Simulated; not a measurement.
# H_i (antibonding, by Se) (+1) in a 72-atom cell of CdSe (P6_3mc), part 2 of 2

Wanted: the geometry of H_i (antibonding, by Se) at charge +1 in CdSe (P6_3mc), and the states that it brings. We take a cell of 72 host atoms with 1 H put in.

Plane-wave PAW DFT, r2SCAN; relaxation and single points of a defect supercell at fixed charge in a uniform background.

So far: Starting point; Relaxing the atoms, r2SCAN.

### Step 3. Single point

Level of this step: plane-wave PAW DFT, r2SCAN; single point of a charged defect supercell on the structure relaxed with r2SCAN; PAW set soft_1.

The relaxed structure is kept and the sampling changed to a 2×2×2 shifted mesh. This run also reports how far each state near the gap is spread.

The sampling is now a 2×2×2 shifted mesh.

The input, qp1.point/input.yaml:

```yaml
crystal:
  checkpoint: "../qp1.relax.run"
  host: checkpoint
total_charge: 1
basis:
  ecutwfc: 500
  xc_grid: 2
hamiltonian:
  xc: r2scan
  pseudopotentials: { kind: paw, paw: { folder: soft_1 } }
kpoints:
  mp_grid: { grid: [2, 2, 2], shift: [0.5, 0.5, 0.5] }
scf:
  occupations: { method: fermi_dirac, width: 0.01 }
  max_iter: 60
output:
  forces: true
  eigenvalues: true
  charged_corrections:
    epsilon: [8.02, 8.02, 8.09]
    static_epsilon: [11.43, 11.43, 12.09]
    defect_position: [0.618019, 0.569372, 0.403009]
  eigenstates: { localisation: true }
  populations: true
  band_densities: [{ bands: [v1, v1] }, { bands: [c1, c1] }]
  write_density: true
  write_potential: true
  volumetric_format: npy
checkpoint:
  read: "../qp1.relax.run"
  write: "../qp1.point.run"
  compress: false
  write_wavefunctions: false
  write_every: 100000
```

Started as:

```sh
> dft run input.yaml --threads 6 --pin off --max-ram 37683MiB --backend cuda --events-out ev --progress --plain --runs-dir out
```

Numbers of over 12 decimals in the logs are rounded to 6 here.

The log of the run:

```text
[...]
crystal.checkpoint: the structure is that of <dir>, a `relax` run, at its step 8: its result, under r2scan at a charge of 1 e; 73 atoms read, 0 with a starting moment; crystal.structure_sha256 for this input is
[...]
GPU FFT provider: cuFFT
GPU libraries: cuBLAS 13.8.2, cuFFT 12.4.0, cuSOLVER 12.3.4
Crystal: 73 atoms, lattice volume = 2079.577 Å³
Basis set: ecut = 500 eV, 52785 PW (Γ), exchange–correlation on 192×192×216 points (8 copies of the dense FFT grid, shifted against one another)
Bands: 778, of which v1, the nominal top of the filled ones, is band 648 counted from 1 (647 counted from 0)
Symmetry: 1 space group operations
[...]
k-points: 4 of 8 (time reversal used)
[...]
Stability of the state it starts from, as read at its close in the unpolarized treatment: not read negative (Ritz values of 1 − χ₀K, real part plus size of imaginary part, from 0.95 to 1.3, by its mixing steps under no symmetry)
[...]
GPU buffer pool allocated for 995328 grid points (all kernels)
[...]
SCF iter   7: F=-494947.373014 eV  HF=-494947.373014 eV  |F-HF|=1.57e-8  |Δ(HF+E_count)|=   3.03e-8  Δρ=8.26e-7  dr2=1.85e-8  dr2_τ=6.50e-10  ethr=7.72e-12  ⟨swp⟩=12.5  Hψ=34363  notcnv=0
SCF 1 converged in 7 iterations: F = -494947.373014 eV  dr2 = 1.85e-8
[...]
SCF converged after 7 iterations
Free energy (F): -494947.373014 eV
[...]
Internal energy: -494947.373014 eV  (E = F + TS)
E sigma→0 (E₀):  -494947.373014 eV
Fermi energy:    7.512486 eV
[...]
--- Forces (eV/Å), atoms counted from 1 ---
  atom   1  Cd     0.01660442    -0.01122925     0.01498267
  atom   2  Cd    -0.01949348     0.00760886     0.01047356
  [... 31 atoms left out ...]
  atom  34  Cd    -0.01512830     0.01189985     0.00984557
  atom  35  Se     0.01013503    -0.00610901    -0.01792088
  atom  36  Se    -0.01472404     0.05692371    -0.03847313
  atom  37  Cd     0.00630887    -0.00966031     0.02170638
  [... 4 atoms left out ...]
  atom  42  Cd    -0.01815217     0.00960534     0.01416720
  [... 1 atom left out ...]
  atom  44  Se    -0.00787147    -0.00177502    -0.01650660
  [... 14 atoms left out ...]
  atom  59  Se     0.00656729    -0.01485134    -0.01687373
  [... 1 atom left out ...]
  atom  61  Cd     0.00256380     0.00774637    -0.00087234
  [... 6 atoms left out ...]
  atom  68  Se     0.01747900    -0.00183900     0.00861437
  [... 4 atoms left out ...]
  atom  73  H     -0.00824541    -0.04191348     0.01211699
  max |Σ_I F_I| component: 2.41e-3 eV/Å
[...]
F Makov-Payne    = n/a  (the rows are of the electrons' constant alone; dft place-levels tells what screens the charge)
[...]
--- Band table (eV) ---
[...]
[... further k-points left out ...]
--- Löwdin populations: 73 sites ---
  site symbol       q [e]
     0     Cd     18.7299
     1     Cd     18.7277
  [... 31 atoms left out ...]
    33     Cd     18.7396
    34     Se     17.0810
    35     Se     16.6379
    36     Cd     18.7410
  [... 4 atoms left out ...]
    41     Cd     18.7312
  [... 1 atom left out ...]
    43     Se     17.0844
  [... 14 atoms left out ...]
    58     Se     17.0808
  [... 1 atom left out ...]
    60     Cd     18.7417
  [... 6 atoms left out ...]
    67     Se     17.0840
  [... 4 atoms left out ...]
    72      H      0.8963
  spilling = 0.004864 (of n_electrons = 1296.000000)
--- Band densities, each state counted as filled ---
  window                                       electrons  max residual (eV)  cut levels
  bands: [v1, v1]                               2.000000             1.9e-9           0
  bands: [c1, c1]                               2.000000             8.4e-5           0
```

Run time: 33 s. Hardware: 1 × NVIDIA H100 80GB HBM3 with 6 threads of AMD EPYC 7R13 (Zen 3), shared host; peak memory 6.2 GiB.

Under r2SCAN at a 2×2×2 shifted mesh the largest force component on this structure is 0.06 eV/Å.

States next to the filling edge at the first k-point, on the run's own zero (eigenstates.tsv). The participation number counts the atoms that a state is spread over, of 73; bands count from 0.

```
spin  band  energy (eV)  occupation  participation  largest share on  share
both   642        6.189        2.00           44.7              Se72   0.05
both   643        6.224        2.00           44.0              Se40   0.05
both   644        6.233        2.00           46.8              Se56   0.04
both   645        6.253        2.00           46.3              Se11   0.04
both   646        6.387        2.00           48.1              Se20   0.03
both   647        6.442        2.00           46.3              Se24   0.04
both   648        8.936        0.00           68.9              Cd29   0.04
both   649        9.371        0.00           25.4              Cd29   0.15
both   650        9.539        0.00           63.9              Cd37   0.03
both   651        9.628        0.00           41.8              Cd29   0.07
both   652        9.823        0.00           63.7              Se36   0.03
```

Under r2SCAN at the first k-point of a 2×2×2 shifted mesh, the highest filled state is spread over 46 of 73 atoms, and the lowest empty one, 2.49 eV above it, is spread over 69 of 73 atoms.

Valence electrons by atom (Löwdin), nearest atoms first, with the excess over far atoms of the same element, which can also hold differences between inequivalent host sites (the log counts sites from 0):

```
atom  distance from the centre (Å)  electrons  excess
 H73                          0.31      0.896       -
Se36                          1.17     16.638  -0.443
Cd37                          2.77     18.741   0.010
Cd61                          2.78     18.742   0.011
Cd34                          2.81     18.740   0.009
Se68                          3.22     17.084   0.003
Se44                          3.24     17.084   0.004
Se35                          3.76     17.081   0.000
```

Smooth density of the highest filled band in the ac plane at fractional y = 0.569, through the centre, with atoms of Cd and Se and H within 0.45 Å of it.

Values in units of 1e-3 Å⁻³, 13 rows by 16 columns, each cell a mean:
```
1.0 1.4 1.4 0.9 2.4 1.6 0.8 2.0 0.4 1.4 1.5 0.5 2.0 0.8 1.5 2.5
0.4 0.0 0.0 0.4 0.9 0.6 0.1 0.0 0.1 0.6 0.7 0.2 0.0 0.1 0.6 1.0
0.1 0.1 0.1 0.2 0.1 0.1 0.2 0.1 0.2 0.1 0.1 0.2 0.1 0.2 0.1 0.1
2.1 2.9 3.0 2.4 0.2 1.0 3.3 1.6 3.8 0.4 0.4 3.3 1.5 3.8 1.1 0.2
1.9 2.6 2.7 2.1 0.2 0.8 2.6 1.6 3.0 0.4 0.3 2.5 1.5 2.8 0.9 0.1
0.1 0.2 0.2 0.1 0.0 0.1 0.2 0.3 0.2 0.0 0.0 0.1 0.3 0.2 0.1 0.0
0.2 1.6 1.7 0.2 0.5 0.3 0.9 1.4 0.2 0.1 0.1 0.2 1.3 0.9 0.3 0.5
0.3 0.0 0.0 0.3 0.8 0.5 0.1 0.0 0.1 0.4 0.4 0.1 0.0 0.1 0.5 0.8
0.1 0.0 0.0 0.1 0.1 0.1 0.0 0.0 0.0 0.0 0.0 0.0 0.0 0.0 0.1 0.1
0.9 1.2 1.4 1.0 0.2 0.4 1.1 1.0 1.4 0.2 0.2 1.1 0.9 1.3 0.5 0.2
3.0 4.1 4.4 3.4 0.3 1.4 4.8 2.3 5.7 0.6 0.6 4.7 2.2 5.4 1.5 0.2
0.5 0.6 0.7 0.5 0.1 0.3 0.8 0.5 0.9 0.1 0.1 0.8 0.5 0.8 0.3 0.1
0.4 3.0 3.1 0.5 0.4 0.3 1.5 3.2 1.0 0.2 0.3 0.8 3.0 1.7 0.3 0.4
```
Columns run along a (13.0 Å), rows up along c (14.2 Å). Atoms in or near the plane, at fractional coordinates: Cd at (0.11, 0.00), Se at (0.11, 0.19), Cd at (0.11, 0.50), Se at (0.11, 0.69), Cd at (0.44, 0.00), Se at (0.44, 0.19), Cd at (0.43, 0.51), Se at (0.44, 0.69), Cd at (0.78, 0.00), Se at (0.78, 0.19), Cd at (0.79, 0.51), Se at (0.78, 0.69), H at (0.63, 0.40).

Smooth density of the lowest empty band in the ac plane at fractional y = 0.569, through the centre, with atoms of Cd and Se and H within 0.45 Å of it.

Ten even steps from '0' (-1.73 × 1e-3 Å⁻³) to '9' (5.69 × 1e-3 Å⁻³), each cell a mean:
```
2333433332222333443433222333343332222
2234443322222233444322222233444332222
2233333222222223333322222223333322222
2222222222322222333333333223333222232
3322222333333322222333443332222233333
3333433233443333443233444333443323344
2357676323333346667433333236757533333
2366058422332357239632332248617742232
2346665322222235776322222235776432222
3333333333333333333322222233333333333
3443334433333443345433323345433444333
3444744543333435844543222345486344333
3333533433233344434432222234344443322
2334444332332334544322453223455432233
2233333322222233333223574223333322222
3333333333333222222222333222223333333
3322222233333322222223333322222233333
3233443233443323443223343323343323343
2357787423333246777433333236777533333
2366058422222357229632332248406632232
2345665322222235666322222235665422222
3333333322222233333333333333333322222
3443334433333343334433333344333433333
3444644433223343553443333344463443322
```
Columns run along a (13.0 Å), rows up along c (14.2 Å). Atoms in or near the plane, at fractional coordinates: Cd at (0.11, 0.00), Se at (0.11, 0.19), Cd at (0.11, 0.50), Se at (0.11, 0.69), Cd at (0.44, 0.00), Se at (0.44, 0.19), Cd at (0.43, 0.51), Se at (0.44, 0.69), Cd at (0.78, 0.00), Se at (0.78, 0.19), Cd at (0.79, 0.51), Se at (0.78, 0.69), H at (0.63, 0.40).

Valence density in the ac plane at fractional y = 0.569, through the centre, with atoms of Cd and Se and H within 0.45 Å of it. It is the smooth field of the valence electrons, not physical close to the nuclei.

Ten steps, logarithmic in the rise over the least value, from '0' (0 e/Å³) to '9' (29 e/Å³), each cell a mean:
```
0146874100000136875210000025786310000
0012221000000012321000000001232100000
0000000000000000000000000000000000000
0000000000000000000000000000000000000
0000000000000000000000000000000000000
0011111000000011221100000001121100000
0125753110000124773210000113675210000
0137984210000126995210000123897310000
0123442100000012432100000012343210000
0011111000000011111000000001111100000
0024542100000025552100000002465310000
0147885200000158985100000014798620000
0146874200000146763101111012577520000
0012321000000011211011222100122100000
0000000000000000000001232100000000000
0000000000000000000000110000000000000
0000000000000000000000000000000000000
0011111000000011111000000001111100000
0125753110000124663210000013564210000
0137984210000126995210000124897310000
0123432100000013442100000012343210000
0011111000000001111000000001111100000
0023542100000013442100000002443100000
0147885200000136886200000025887410000
```
Columns run along a (13.0 Å), rows up along c (14.2 Å). Atoms in or near the plane, at fractional coordinates: Cd at (0.11, 0.00), Se at (0.11, 0.19), Cd at (0.11, 0.50), Se at (0.11, 0.69), Cd at (0.44, 0.00), Se at (0.44, 0.19), Cd at (0.43, 0.51), Se at (0.44, 0.69), Cd at (0.78, 0.00), Se at (0.78, 0.19), Cd at (0.79, 0.51), Se at (0.78, 0.69), H at (0.63, 0.40).

From the caveats of place-levels on the r2SCAN run of this state at a 2×2×2 shifted mesh, each cut to its opening words:

- charge +1: how wide its charge is, is not read beside other atoms or cores, and a band state would take no correction

### Step 4. What came out

| Property | Result |
| --- | --- |
| charge | +1 |
| total moment | none, the run has no spin polarisation |
| energy gained in the first finished relaxation of this state as set up | 1.44 eV, from the start as set up |
| largest displacement from the places given at the start | 0.59 Å |
| neighbours of H73 | Se 1.47, Cd 2.85, Cd 2.87, Cd 2.88, Se 3.02, Se 3.08 Å |
| highest filled state at the first k-point | spread over 46 of 73 atoms |
| lowest empty state at the first k-point | 2.49 eV above it, spread over 69 of 73 atoms |

What this shows: At charge +1 the cell relaxes by 1.44 eV from its start (a figure that depends in part on that start) in its first finished relaxation; after the last one (r2SCAN) atoms stand up to 0.59 Å from the places given at the start; at the first k-point the highest filled state is spread over 46 of 73 atoms and the lowest empty one lies 2.49 eV above it. place-levels (r2SCAN) holds charge +1 at 0 μB, and puts (+1/0) at 1.63 eV (with band filling) above the valence top, with a gap of 1.10 eV. The energy fell by 1.444 eV from the randomly displaced start; against the sites as typed, Cd29 ends farthest off, by 0.59 Å, once the mean shift is taken out. Against a neutral run at the same places, place-levels reads the difference in charge as wide (4.40 Å where it is widest against the cell, wide from 1.95 Å); the carrier so read can be that of either run. Limits: r2SCAN makes the gap too small and tends to spread out bound carriers; spin–orbit coupling, which can matter with heavy atoms, is left out.

[Logs are printed without paths, hosts, clocks, repeated set-up lines and the standing remarks that a program may print on its own settings, such as how far it seeks lower states.]

[Hosts, paths, dates, database ids (printed as entryN), source tags and the programs' standing remarks are cut or masked in the printed files.]

[A defect's name tells the site on which it was built; relaxed atoms can leave that site.]

[For some hosts the program warned that the k-mesh of the response run may be too coarse for force constants and the static dielectric constant; such warnings are not shown here.]
